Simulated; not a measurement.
An input for the program (BiOCl (P4/nmm)):

```yaml
crystal:
  lattice:
    - [3.88551, 0.0, 0.0]
    - [0.0, 3.88551, 0.0]
    - [0.0, 0.0, 7.3489]
  atoms:
    - { symbol: Bi, position: [0.5, 0.0, 0.32904] }
    - { symbol: Bi, position: [0.0, 0.5, 0.67096] }
    - { symbol: Cl, position: [0.0, 0.5, 0.1472] }
    - { symbol: Cl, position: [0.5, 0.0, 0.8528] }
    - { symbol: O, position: [0.0, 0.0, 0.5] }
    - { symbol: O, position: [0.5, 0.5, 0.5] }
kpoints:
  mp_grid: { grid: [6, 6, 4] }
hamiltonian:
  xc: pbe
scf:
  occupations: { method: fixed }
dielectric: {}
```

```sh
dft run input.yaml --threads 3 --pin off --max-ram 64512MiB --backend cuda --events-out ev --progress --plain --runs-dir out --devices 1 --max-vram 24GiB  # rebuilt from the run's record
```

**Question.** How long will it take on 1 × NVIDIA H100 80GB HBM3 (shared by 3 runs) with 3 threads of AMD EPYC 7R13 (Zen 3), shared host, and how much memory?

It took 24 s; on shared hardware allow 12 s to 49 s. Peak host memory was 1.9 GiB.

[Paths, hosts, dates, memory and timing lines, banners, echoed tables and standing remarks are left out of the program output.]

[Logs are printed without paths, hosts, clocks, repeated set-up lines and the standing remarks that a program may print on its own settings, such as how far it seeks lower states.]

[Runs of the session that timed out or met a known fault of the program may be left out.]

[Cells called generated may have been cut or substituted from an entry of the Crystallography Open Database or the Materials Project.]

[Hosts, paths, dates, database ids (printed as entryN), source tags and the programs' standing remarks are cut or masked in the printed files.]
